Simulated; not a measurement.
# Al_Ga (+1) in a 54-atom cell of GaN (F-43m)

Wanted: the geometry of Al_Ga at charge +1 in GaN (F-43m), and the states that it brings. We take a cell of 54 host atoms with 1 Ga taken out and 1 Al put in.

Program: an electronic-structure code. Level of theory: plane-wave PAW DFT, r2SCAN; relaxation and single points of a defect supercell at fixed charge in a uniform background. Results are calculated unless marked as measured.

**1. The starting structure**

The cell holds 54 atoms: 26 Ga, 27 N and 1 Al. Its edges and angles: a = 9.542 Å, b = 9.542 Å, c = 9.542 Å, α = 60.0°, β = 60.0°, γ = 60.0°. It derives from GaN (space group F-43m). Nearest the centre at fractional (0.333, 0.667, 0.667): Al35 at 0.00 Å, N30 at 1.95 Å, N18 at 1.95 Å, N34 at 1.95 Å, N36 at 1.95 Å, Ga33 at 3.18 Å, Ga17 at 3.18 Å, Ga29 at 3.18 Å. The cell carries charge +1.

As a file:

```xyz
54
Lattice="0.0000 6.7473 6.7473 6.7473 0.0000 6.7473 6.7473 6.7473 0.0000" Properties=species:S:1:pos:R:3 pbc="T T T"
Ga    0.0000    0.0000    0.0000
N     1.1245    1.1245    1.1245
Ga    2.2491    2.2491    0.0000
N     3.3736    3.3736    1.1245
Ga    4.4982    4.4982    0.0000
N     5.6227    5.6227    1.1245
Ga    2.2491    0.0000    2.2491
N     3.3736    1.1245    3.3736
Ga    4.4982    2.2491    2.2491
N     5.6227    3.3736    3.3736
Ga    6.7473    4.4982    2.2491
N     7.8718    5.6227    3.3736
Ga    4.4982    0.0000    4.4982
N     5.6227    1.1245    5.6227
Ga    6.7473    2.2491    4.4982
N     7.8718    3.3736    5.6227
Ga    8.9964    4.4982    4.4982
N    10.1209    5.6227    5.6227
Ga    0.0000    2.2491    2.2491
N     1.1245    3.3736    3.3736
Ga    2.2491    4.4982    2.2491
N     3.3736    5.6227    3.3736
Ga    4.4982    6.7473    2.2491
N     5.6227    7.8718    3.3736
Ga    2.2491    2.2491    4.4982
N     3.3736    3.3736    5.6227
Ga    4.4982    4.4982    4.4982
N     5.6227    5.6227    5.6227
Ga    6.7473    6.7473    4.4982
N     7.8718    7.8718    5.6227
Ga    4.4982    2.2491    6.7473
N     5.6227    3.3736    7.8718
Ga    6.7473    4.4982    6.7473
N     7.8718    5.6227    7.8718
Al    8.9964    6.7473    6.7473
N    10.1209    7.8718    7.8718
Ga    0.0000    4.4982    4.4982
N     1.1245    5.6227    5.6227
Ga    2.2491    6.7473    4.4982
N     3.3736    7.8718    5.6227
Ga    4.4982    8.9964    4.4982
N     5.6227   10.1209    5.6227
Ga    2.2491    4.4982    6.7473
N     3.3736    5.6227    7.8718
Ga    4.4982    6.7473    6.7473
N     5.6227    7.8718    7.8718
Ga    6.7473    8.9964    6.7473
N     7.8718   10.1209    7.8718
Ga    4.4982    4.4982    8.9964
N     5.6227    5.6227   10.1209
Ga    6.7473    6.7473    8.9964
N     7.8718    7.8718   10.1209
Ga    8.9964    8.9964    8.9964
N    10.1209   10.1209   10.1209
```

The host's dielectric constants go in as inputs: 6.00 for the electrons alone, 10.56 with the ions, computed on the host (DFPT, PBEsol, on the r2SCAN cell), and a cell off the functional's own equilibrium shifts the ionic part.

The cell's shortest repeat is 9.5 Å.

The total moment is held at 1 μB.

**2. Relaxing the atoms, r2SCAN**

Each atom starts 0.05 Å or so off its site in a random direction: a symmetric start keeps its symmetry, and would miss off-centre moves and Jahn–Teller distortions. Forces are taken on a 2×2×2 shifted mesh. The cell holds 1 electron fewer than the neutral one, with a uniform background that keeps it neutral on the whole. The electron count is odd, so at least one spin is unpaired; this run locks the moment at 1 μB.

File qp1_M1.relax/input.yaml:

```yaml
crystal:
  lattice:
    - [0.0, 6.74729083, 6.74729083]
    - [6.74729083, 0.0, 6.74729083]
    - [6.74729083, 6.74729083, 0.0]
  atoms:
    - { symbol: Ga, position: [0.0, 0.0, 0.0] }
    - { symbol: "N", position: [0.08333333, 0.08333333, 0.08333333] }
    - { symbol: Ga, position: [0.0, 0.0, 0.33333333] }
    - { symbol: "N", position: [0.08333333, 0.08333333, 0.41666667] }
    - { symbol: Ga, position: [0.0, 0.0, 0.66666667] }
    - { symbol: "N", position: [0.08333333, 0.08333333, 0.75] }
    - { symbol: Ga, position: [0.0, 0.33333333, 0.0] }
    - { symbol: "N", position: [0.08333333, 0.41666667, 0.08333333] }
    - { symbol: Ga, position: [0.0, 0.33333333, 0.33333333] }
    - { symbol: "N", position: [0.08333333, 0.41666667, 0.41666667] }
    - { symbol: Ga, position: [0.0, 0.33333333, 0.66666667] }
    - { symbol: "N", position: [0.08333333, 0.41666667, 0.75] }
    - { symbol: Ga, position: [0.0, 0.66666667, 0.0] }
    - { symbol: "N", position: [0.08333333, 0.75, 0.08333333] }
    - { symbol: Ga, position: [0.0, 0.66666667, 0.33333333] }
    - { symbol: "N", position: [0.08333333, 0.75, 0.41666667] }
    - { symbol: Ga, position: [0.0, 0.66666667, 0.66666667] }
    - { symbol: "N", position: [0.08333333, 0.75, 0.75] }
    - { symbol: Ga, position: [0.33333333, 0.0, 0.0] }
    - { symbol: "N", position: [0.41666667, 0.08333333, 0.08333333] }
    - { symbol: Ga, position: [0.33333333, 0.0, 0.33333333] }
    - { symbol: "N", position: [0.41666667, 0.08333333, 0.41666667] }
    - { symbol: Ga, position: [0.33333333, 0.0, 0.66666667] }
    - { symbol: "N", position: [0.41666667, 0.08333333, 0.75] }
    - { symbol: Ga, position: [0.33333333, 0.33333333, 0.0] }
    - { symbol: "N", position: [0.41666667, 0.41666667, 0.08333333] }
    - { symbol: Ga, position: [0.33333333, 0.33333333, 0.33333333] }
    - { symbol: "N", position: [0.41666667, 0.41666667, 0.41666667] }
    - { symbol: Ga, position: [0.33333333, 0.33333333, 0.66666667] }
    - { symbol: "N", position: [0.41666667, 0.41666667, 0.75] }
    - { symbol: Ga, position: [0.33333333, 0.66666667, 0.0] }
    - { symbol: "N", position: [0.41666667, 0.75, 0.08333333] }
    - { symbol: Ga, position: [0.33333333, 0.66666667, 0.33333333] }
    - { symbol: "N", position: [0.41666667, 0.75, 0.41666667] }
    - { symbol: Al, position: [0.33333333, 0.66666667, 0.66666667] }
    - { symbol: "N", position: [0.41666667, 0.75, 0.75] }
    - { symbol: Ga, position: [0.66666667, 0.0, 0.0] }
    - { symbol: "N", position: [0.75, 0.08333333, 0.08333333] }
    - { symbol: Ga, position: [0.66666667, 0.0, 0.33333333] }
    - { symbol: "N", position: [0.75, 0.08333333, 0.41666667] }
    - { symbol: Ga, position: [0.66666667, 0.0, 0.66666667] }
    - { symbol: "N", position: [0.75, 0.08333333, 0.75] }
    - { symbol: Ga, position: [0.66666667, 0.33333333, 0.0] }
    - { symbol: "N", position: [0.75, 0.41666667, 0.08333333] }
    - { symbol: Ga, position: [0.66666667, 0.33333333, 0.33333333] }
    - { symbol: "N", position: [0.75, 0.41666667, 0.41666667] }
    - { symbol: Ga, position: [0.66666667, 0.33333333, 0.66666667] }
    - { symbol: "N", position: [0.75, 0.41666667, 0.75] }
    - { symbol: Ga, position: [0.66666667, 0.66666667, 0.0] }
    - { symbol: "N", position: [0.75, 0.75, 0.08333333] }
    - { symbol: Ga, position: [0.66666667, 0.66666667, 0.33333333] }
    - { symbol: "N", position: [0.75, 0.75, 0.41666667] }
    - { symbol: Ga, position: [0.66666667, 0.66666667, 0.66666667] }
    - { symbol: "N", position: [0.75, 0.75, 0.75] }
  host:
    repeats: [3, 3, 3]
    atoms:
      - { symbol: Ga, position: [0.0, 0.0, 0.0] }
      - { symbol: "N", position: [0.25, 0.25, 0.25] }
total_charge: 1
basis:
  ecutwfc: 500
  xc_grid: 2
hamiltonian:
  xc: r2scan
  pseudopotentials: { kind: paw, paw: { folder: soft_1 } }
kpoints:
  mp_grid: { grid: [2, 2, 2], shift: [0.5, 0.5, 0.5] }
magnetization:
  spin_polarized: true
  initial_magnetization: 1
  spin_locking: { lock_magnetization: hard }
scf:
  occupations: { method: fixed }
  max_iter: 80
output:
  forces: true
  charged_corrections:
    epsilon: 6.0
    static_epsilon: 10.56
    defect_position: [0.333333, 0.666667, 0.666667]
relax:
  f_tol: 0.02
  max_steps: 80
  random_displacement: { amplitude: 0.05, seed: 1566 }
checkpoint:
  write: "../qp1_M1.relax.run"
  compress: false
  write_wavefunctions: true
  write_every: 100000
```

The run is started by

```sh
$ dft run input.yaml --threads 4 --pin off --max-ram 7536MiB --backend cpu --events-out ev --progress --plain --runs-dir out
```

Numbers of over 12 decimals in the logs are rounded to 6 here.

Log:

```text
[... repeated set-up lines and file paths are left out, and long positions are rounded to six places ...]
Warning: This run holds its total moment fixed (magnetization.spin_locking.lock_magnetization: hard) and mixes its density by anderson or broyden (scf.mixing.algorithm, typed or taken by auto). [...]
Engine: dft, aarch64-unknown-linux-gnu
Pseudopotentials: kind: paw
Pseudopotential: Ga, paw, valence charge 13, recommended cutoff 500 eV (meta_gga), soft_1/Ga.paw
Pseudopotential: N, paw, valence charge 5, recommended cutoff 500 eV (meta_gga), soft_1/N.paw
Pseudopotential: Al, paw, valence charge 3, recommended cutoff 500 eV (meta_gga), soft_1/Al.paw
Functional definition: r2SCAN
  parameter k0 = 0.174
  parameter k1 = 0.065
  parameter a1 = 4.9479
  exchange = r2scan_x(k0 = k0, k1 = k1, a1 = a1)
  correlation = r2scan_c
Crystal: 54 atoms, lattice volume = 614.353 Å³
Basis set: ecut = 500 eV, 15593 PW (Γ), exchange–correlation on 144×144×144 points (8 copies of the dense FFT grid, shifted against one another)
Bands: 292, of which v1, the nominal top of the filled ones, is band 238 counted from 1 (237 counted from 0)
Symmetry: 1 space group operations
k-points: 4 of 8 (time reversal used)
Non-local potential: Ga, projectors of the file, l = 0: 2, l = 1: 2, l = 2: 3, l = 3: 1
Non-local potential: N, projectors of the file, l = 0: 2, l = 1: 2, l = 2: 1
Non-local potential: Al, projectors of the file, l = 0: 2, l = 1: 2, l = 2: 1
PAW form: soft (Blöchl's): semilocal exchange-correlation on the pseudo side does not see the compensation charge
PAW frozen core: Ga, regenerated for the run's functional (the file was generated under x = pbe(κ = 0.804, μ = 0.219515), c = pbe(β = 0.066725))
PAW frozen core: N, regenerated for the run's functional (the file was generated under x = pbe(κ = 0.804, μ = 0.219515), c = pbe(β = 0.066725))
PAW frozen core: Al, regenerated for the run's functional (the file was generated under x = pbe(κ = 0.804, μ = 0.219515), c = pbe(β = 0.066725))
PAW one-centre angular grid: Ga, 590 points (default); XC on 160 Gauss nodes
PAW one-centre angular grid: N, 302 points (default); XC on 160 Gauss nodes
PAW one-centre angular grid: Al, 302 points (default); XC on 160 Gauss nodes
Initial density: superposition of atomic densities (chi_scale 0.1, normalization cell, long waves kept (reshape's long-wave potential 0.12 eV rms))
Starting moments: Σ|m| = 1 μB on 54 of 54 sites
Initial wavefunctions: pseudopotential atomic-orbital guess
Functional: x = r2scan, c = r2scan; τ floored in thin density (d = 2e-4 eV/Å³)
SCF iter   1: F=—  HF=-109537.025899 eV  |F-HF|=—  |Δ(HF+E_count)|=         —  Δρ=6.09e-2 (↑6.03e-2 ↓6.09e-2)  dr2=6.93e1  dr2_τ=1.88e0  dr2_m=3.00e-2  M=1.000 μB ∫|m|=1.031 μB  β_m=1.20  ethr=3.10e-3  ⟨swp⟩=4.0  Hψ=6173  notcnv=0  defer=393
preconditioner: auto → Resta (q_TF=auto, 2.614 Å⁻¹)  ε∞=4.3  [insulator: Δε(μ)=0.083 eV  Ē_g=17.991 eV  n_scr=168 (ndim 8)  ℏωp=32.7 eV  f_vac=0.000  ε∞_Penn≈4.3]
spin=Collinear: Resta preconditioning applied to the charge; magnetization (m = ρ↑ − ρ↓) channel mixes plain (no charge-response kernel on spin).
SCF iter   2: F=—  HF=-109524.735088 eV  |F-HF|=—  |Δ(HF+E_count)|=    1.23e1  Δρ=3.87e-2 (↑3.87e-2 ↓3.81e-2)  dr2=2.50e1  dr2_τ=9.85e-2  dr2_m=1.09e-3  M=1.000 μB ∫|m|=1.208 μB  β_m=1.20  ethr=3.10e-3  ⟨swp⟩=2.0  Hψ=4438  notcnv=0  defer=406  κ⁻¹=1.0e0(r=1)
SCF iter   3: F=—  HF=-109522.250478 eV  |F-HF|=—  |Δ(HF+E_count)|=    2.48e0  Δρ=1.72e-2 (↑1.67e-2 ↓1.72e-2)  dr2=3.91e0  dr2_τ=2.32e-2  dr2_m=1.45e-3  M=1.000 μB ∫|m|=1.276 μB  β_m=1.20  ethr=3.10e-3  ⟨swp⟩=2.0  Hψ=3847  notcnv=0  defer=408  κ⁻¹=7.4e-2(r=2)
SCF iter   4: F=—  HF=-109522.073376 eV  |F-HF|=—  |Δ(HF+E_count)|=   1.77e-1  Δρ=9.25e-3 (↑9.25e-3 ↓9.06e-3)  dr2=1.19e0  dr2_τ=1.15e-2  dr2_m=2.93e-4  M=1.000 μB ∫|m|=1.243 μB  β_m=1.20  ethr=8.23e-4  ⟨swp⟩=2.0  Hψ=2573  notcnv=0  defer=413  κ⁻¹=1.0e-2(r=3)
SCF iter   5: F=—  HF=-109521.995336 eV  |F-HF|=—  |Δ(HF+E_count)|=   7.80e-2  Δρ=2.65e-3 (↑2.65e-3 ↓2.30e-3)  dr2=6.44e-2  dr2_τ=4.31e-4  dr2_m=4.44e-4  M=1.000 μB ∫|m|=1.228 μB  β_m=1.20  ethr=2.50e-4  ⟨swp⟩=3.0  Hψ=3855  notcnv=0  defer=418  κ⁻¹=2.6e-4(r=4)
SCF iter   6: F=—  HF=-109522.029422 eV  |F-HF|=—  |Δ(HF+E_count)|=   3.41e-2  Δρ=1.91e-3 (↑1.65e-3 ↓1.91e-3)  dr2=3.19e-2  dr2_τ=1.66e-4  dr2_m=1.66e-4  M=1.000 μB ∫|m|=1.245 μB  β_m=1.20  ethr=1.36e-5  ⟨swp⟩=2.5  Hψ=2646  notcnv=0  defer=420  κ⁻¹=2.2e-4(r=5)
SCF iter   7: F=—  HF=-109522.051080 eV  |F-HF|=—  |Δ(HF+E_count)|=   2.17e-2  Δρ=4.32e-4 (↑4.32e-4 ↓3.72e-4)  dr2=2.54e-3  dr2_τ=2.84e-5  dr2_m=5.16e-5  M=1.000 μB ∫|m|=1.256 μB  β_m=1.20  ethr=6.72e-6  ⟨swp⟩=2.0  Hψ=3726  notcnv=0  defer=420  κ⁻¹=4.8e-5(r=6)
SCF iter   8: F=—  HF=-109522.050829 eV  |F-HF|=—  |Δ(HF+E_count)|=   2.51e-4  Δρ=1.54e-4 (↑1.54e-4 ↓1.47e-4)  dr2=1.86e-4  dr2_τ=3.18e-6  dr2_m=4.43e-6  M=1.000 μB ∫|m|=1.245 μB  β_m=1.20  ethr=5.34e-7  ⟨swp⟩=2.0  Hψ=3936  notcnv=0  defer=420  κ⁻¹=5.4e-6(r=7)
SCF iter   9: F=—  HF=-109522.051334 eV  |F-HF|=—  |Δ(HF+E_count)|=   5.05e-4  Δρ=1.06e-4 (↑1.01e-4 ↓1.06e-4)  dr2=7.50e-5  dr2_τ=1.13e-6  dr2_m=4.02e-7  M=1.000 μB ∫|m|=1.246 μB  β_m=1.20  ethr=3.91e-8  ⟨swp⟩=2.0  Hψ=3779  notcnv=0  defer=420  κ⁻¹=1.1e-6(r=8)
[...]
relax step   5: F+E_penalty+E_count = -109523.30648332 eV  Δ(F+E_penalty+E_count) = +1.157e-2 eV  max|allowed force component| = 1.040e-1 eV/Å  Δτ_max = 0.0072 Å  (9 SCF iters, rejected (line search))
[...]
relax step   6: F+E_penalty+E_count = -109523.31870269 eV  Δ(F+E_penalty+E_count) = -6.478e-4 eV  max|allowed force component| = 8.534e-3 eV/Å  Δτ_max = 0.0032 Å  (9 SCF iters, accepted)
NSCF: frozen V_eff on 4 k-points
the band table was solved once a step of the walk had ended and its energy, with any forces and stress, was formed, with the checks that follow a solve (9262 applications of the Hamiltonian). They found nothing against the state; [...]
iter 1 solved again at ethr=1.34e-12 eV; its pass at ethr=3.10e-3 eV (dr2=6.36e-9 eV) is discarded
SCF iter   1: F=—  HF=-109523.318703 eV  |F-HF|=—  |Δ(HF+E_count)|=         —  Δρ=8.03e-7 (↑7.60e-7 ↓8.03e-7)  dr2=6.34e-9  dr2_τ=9.27e-11  dr2_m=1.93e-10  M=1.000 μB ∫|m|=1.247 μB  β_m=1.20  ethr=1.34e-12  ⟨swp⟩=2.0  Hψ=8140  notcnv=0
SCF iter   2: F=-109523.318703 eV  HF=-109523.318703 eV  |F-HF|=4.55e-9  |Δ(HF+E_count)|=   3.84e-9  Δρ=5.88e-7 (↑5.87e-7 ↓5.88e-7)  dr2=3.76e-9  dr2_τ=4.28e-11  dr2_m=1.15e-11  M=1.000 μB ∫|m|=1.247 μB  ethr=1.33e-12  ⟨swp⟩=2.0  Hψ=4268  notcnv=0
SCF 7 converged in 2 iterations: F = -109523.318703 eV  dr2 = 3.76e-9
NSCF: frozen V_eff on 4 k-points
the band table was solved once a step of the walk had ended and its energy, with any forces and stress, was formed, with the checks that follow a solve (7106 applications of the Hamiltonian). They found nothing against the state; [...]
SCF converged after 2 iterations
Stability not checked: this state was not tested for a lower state beside it, because the mixer in use, unlike msr1, does not test its closes by its own steps (another_mixer; see scf.mixing.algorithm and scf.lower_state_search)
Magnetization: 1.0000 μB (238.0000 up, 237.0000 down)
Absolute magnetization: 1.2481 μB (∫|ρ↑−ρ↓|, with the PAW one-centre terms)
Spin contamination: 0.0011 ħ² per cell (⟨S²⟩ above its minimum at these occupations)
Per-site moments (μB) at R_I (Å): [(0.00135527, 0.801629), (0.036764, 0.801629), (0.0013304, 0.801424), [... 51 left out ...]
Free energy (F): -109523.318703 eV
Harris-Foulkes:  -109523.318703 eV  (|F-HF|=4.55e-9)
Internal energy: -109523.318703 eV  (E = F + TS)
E sigma→0 (E₀):  -109523.318703 eV
Fermi energy:    9.238951 (↑ 9.161088, ↓ 9.238951) eV
--- Per-component energies (eV) ---
  E_band       = -432.782256
  E_kinetic    = 6387.825820
  E_local      = -37791.552888  (includes V_loc(G=0)·N_el)
  E_nonlocal   = -1336.716099
  E_hartree    = 23809.984162
  E_xc         = -3095.564202
  E_vxc        = -3740.384892  (∫ρ·V_xc dr)
  E_paw        = -56278.822136  (= ΣΔE_a)
  E_vpaw       = -11775.962613  (= ΣTr[D̂ρ^β])
  E_aug_tail   = 0.000429  (compensation charges beyond the density's cutoff)
  E_vtau       = 204.039931  (kinetic-family band-sum trace: ∫τ·v_τ [+ j·A + Jᵃ·Aᵃ] dr)
  E_ewald      = -41200.635733
  E_core_change = -17.838057  (= ΣΔE_core)
  E_smearing   = -0.000000  (= −TS)
  E_closure    = -0.000000  (closes the sum)
  E_deformation_potential = 18.000856  (in the stress; not in F)
  Σ components = -109523.318703   (vs F -109523.318703, Δ=0.00e0)
--- Forces (eV/Å), atoms counted from 1 ---
  atom   1  Ga    -0.00040873     0.00119910    -0.00069842
  atom   2  N     -0.00203909    -0.00027516     0.00057757
  [... 14 atoms left out ...]
  atom  17  Ga    -0.00533380     0.00090051     0.00230807
  atom  18  N      0.00480633    -0.00343732    -0.00369441
  [... 6 atoms left out ...]
  atom  25  Ga    -0.00598534    -0.00715966    -0.00081739
  [... 3 atoms left out ...]
  atom  29  Ga    -0.00111334    -0.00171049    -0.00213908
  atom  30  N      0.00555741     0.00185502     0.00156602
  [... 2 atoms left out ...]
  atom  33  Ga     0.00093447     0.00120651     0.00114792
  atom  34  N      0.00233750     0.00141042     0.00112192
  atom  35  Al    -0.00848726     0.00506450     0.00634560
  atom  36  N      0.00152264     0.00052224    -0.00045481
  [... 10 atoms left out ...]
  atom  47  Ga     0.00068076    -0.00339552    -0.00297592
  [... 7 atoms left out ...]
  max |Σ_I F_I| component: 2.43e-3 eV/Å
--- Charged-cell corrections in eV (Makov–Payne, q = +1.000 e, ε = 10.560) ---
  F (periodic)     = -109523.318703  (uncorrected; the corrections below are reported, never added to it)
  E_corr1          = +0.231646  (monopole, q²α_M/2εL)
  F Makov-Payne    = -109523.087057  (F + E_corr1; no measured alignment; for a localised charge, not one spread in a band: unchecked)
  no potential alignment in this run, which stands beside a crystal: run the host's input off dft write-host-input, and read the two finished runs by dft place-levels (neither reads a slab, a wire or a sheet, whose cell leaves a vacuum)
--- Band table (eV; the first three rows and the last of 8) ---
  k-point 0 ↑: bands = ["-7.3790", "-6.9009", "-6.7065", "-6.7057", [... 284 left out ...] "18.7080", "18.8378", "19.1915", "20.0746"]
  k-point 1 ↑: bands = ["-7.1909", "-7.0295", "-6.8814", "-6.7788", [... 284 left out ...] "18.3811", "18.8739", "19.1337", "19.2774"]
  [... further k-points left out ...]
--- Relaxed structure (6 steps of the walk, 5 accepted, 0 SCFs on fresh bases) ---
  F+E_penalty+E_count = -109523.31870269 eV   max|allowed force component| = 8.534e-3 eV/Å
  atoms:
    - { symbol: Ga, position: [0.000692, -0.000359, -8.987364767527666e-5] }
    - { symbol: N, position: [0.083513, 0.083015, 0.083147] }
    [... 14 atoms left out ...]
    - { symbol: Ga, position: [0.001331, 0.666545, 0.666817] }
    - { symbol: N, position: [0.089808, 0.747599, 0.747783] }
    [... 6 atoms left out ...]
    - { symbol: Ga, position: [0.334154, 0.333750, -0.001129] }
    [... 3 atoms left out ...]
    - { symbol: Ga, position: [0.334130, 0.333751, 0.666781] }
    - { symbol: N, position: [0.415028, 0.422298, 0.747782] }
    [... 2 atoms left out ...]
    - { symbol: Ga, position: [0.334131, 0.666525, 0.334014] }
    - { symbol: N, position: [0.415016, 0.747605, 0.422530] }
    - { symbol: Al, position: [0.333825, 0.666306, 0.666578] }
    - { symbol: N, position: [0.415001, 0.747623, 0.747801] }
    [... 10 atoms left out ...]
    - { symbol: Ga, position: [0.666218, 0.333721, 0.666816] }
    [... 7 atoms left out ...]
```

The job ended after 19 min (4 threads of Arm Neoverse V1, shared host; peak memory 6 GiB).

The steps of the relaxation:

```tsv
step	energy less that of the first step (eV)	largest force component (eV/Å)
1	0.0000	1.4468
2	-0.9484	0.8561
3	-1.2662	0.0414
4	-1.2662	0.0403
5	-1.2546	0.1040
6	-1.2669	0.0085
```

Relaxation step 5 was tried and not accepted.

The atoms that moved most (Å, from the sites as typed, ahead of the random displacement, the mean shift of all atoms taken out):

```tsv
atom	dx	dy	dz	length
N36	-0.028	-0.028	-0.028	0.049
N18	-0.028	0.026	0.027	0.047
N34	0.027	0.026	-0.028	0.047
N30	0.026	-0.028	0.026	0.047
Ga17	0.003	0.008	0.007	0.011
Ga33	0.007	0.008	0.004	0.011
Ga29	0.007	0.004	0.007	0.011
Ga5	-0.005	0.008	-0.002	0.009
```

The largest force component ends at 0.0085 eV/Å, within the tolerance of 0.02 eV/Å. The energy fell by 1.27 eV, counted from the randomly displaced start.

Neighbours of Al35 at the end:

```tsv
atom	distance (Å)
N36	1.899
N30	1.901
N18	1.901
N34	1.901
Ga17	3.170
Ga29	3.171
Ga33	3.171
Ga13	3.172
Ga5	3.172
Ga21	3.172
Ga25	3.172
Ga23	3.173
Ga47	3.173
Ga51	3.173
Ga31	3.173
Ga53	3.173
```

(Part 1 of 2 ends here.)

[Logs are printed without paths, hosts, clocks, repeated set-up lines and the standing remarks that a program may print on its own settings, such as how far it seeks lower states.]

[Hosts, paths, dates, database ids (printed as entryN), source tags and the programs' standing remarks are cut or masked in the printed files.]

[A defect's name tells the site on which it was built; relaxed atoms can leave that site.]

[For some hosts the program warned that the k-mesh of the response run may be too coarse for force constants and the static dielectric constant; such warnings are not shown here.]
